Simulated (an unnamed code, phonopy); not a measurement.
# HfS2: pressure against volume, fitted and tested on a withheld row

System: HfS2, 1 Hf and 2 S in the cell, space group P-3m1. From the study “Grüneisen parameters and expansion of HfS2 (P-3m1)”.

Method: DFT LDA, scalar-relativistic, plane waves, PAW; PAW set soft_1 (unnamed code). Settings shared by all rows: cutoff 420 eV.

Computed values, one withheld:

| volume (Å³/atom) | pressure (GPa) |
| --- | --- |
| 20.12 | 1.204 |
| 20.431 | 0.549 |
| 20.742 | ? |
| 21.053 | -0.451 |
| 21.364 | -0.809 |
| 21.779 | -1.155 |

What pressure should the row at volume = 20.742 Å³/atom hold? Fit a suitable law to the other rows.

**Law.** The bulk modulus is B = −dP/d ln V, and it changes with volume, so the pressure is fitted as a parabola in u = ln(V/21.053). In symbols, P = c0 + c1 u + c2 u², with pressure in GPa.

**Fit.** Least squares on 5 rows gives c0 = -0.45103, c1 = -27.4694 and c2 = 198.748.

| volume (Å³/atom) | u | computed | fit | computed − fit |
| --- | --- | --- | --- | --- |
| 20.12 | -0.045329 | 1.204 | 1.2025 | 0.0015 |
| 20.431 | -0.02999 | 0.549 | 0.5515 | -0.0025 |
| 21.053 | 0 | -0.451 | -0.4510 | 0.0000 |
| 21.364 | 0.014664 | -0.809 | -0.8111 | 0.0021 |
| 21.779 | 0.033903 | -1.155 | -1.1539 | -0.0011 |

At V = 21.053, where u = 0, the slope gives B = −dP/d ln V = 27.5 GPa. The fit crosses zero pressure at u = -0.0148, V = 20.74 Å³/atom.

**Prediction.** At volume = 20.742 Å³/atom, u = -0.014882, so the law predicts 0.0018 GPa. The computed value is 0.005 GPa, 0.0032 above the prediction. The row lies between fitted rows, so this is an interpolation. The miss is 1.9 times the rms residual of the fit, 0.0017.

Measured cost of this study's runs, whether or not they are used above (unnamed code, LDA, HfS2, 3 atoms, cutoff 420 eV), all on 1 × NVIDIA GB200 (shared by up to 2 runs) with 18 threads of Arm Neoverse V2, shared host:

| run | k-mesh | q-mesh | runs | wall time |
| --- | --- | --- | --- | --- |
| SCF | 6×6×4 | – | 1 | 1.2 s |
| cell relaxation | 9×9×6 | – | 8 | 3.2 to 10 s each |
| DFPT phonons | 9×9×6 | 3×3×2 | 6 | 23 to 27 s each |

[Hosts, paths, dates, database ids (printed as entryN), source tags and the programs' standing remarks are cut or masked in the printed files.]

[A step with changed settings may run another functional than the one named; its input shows which.]
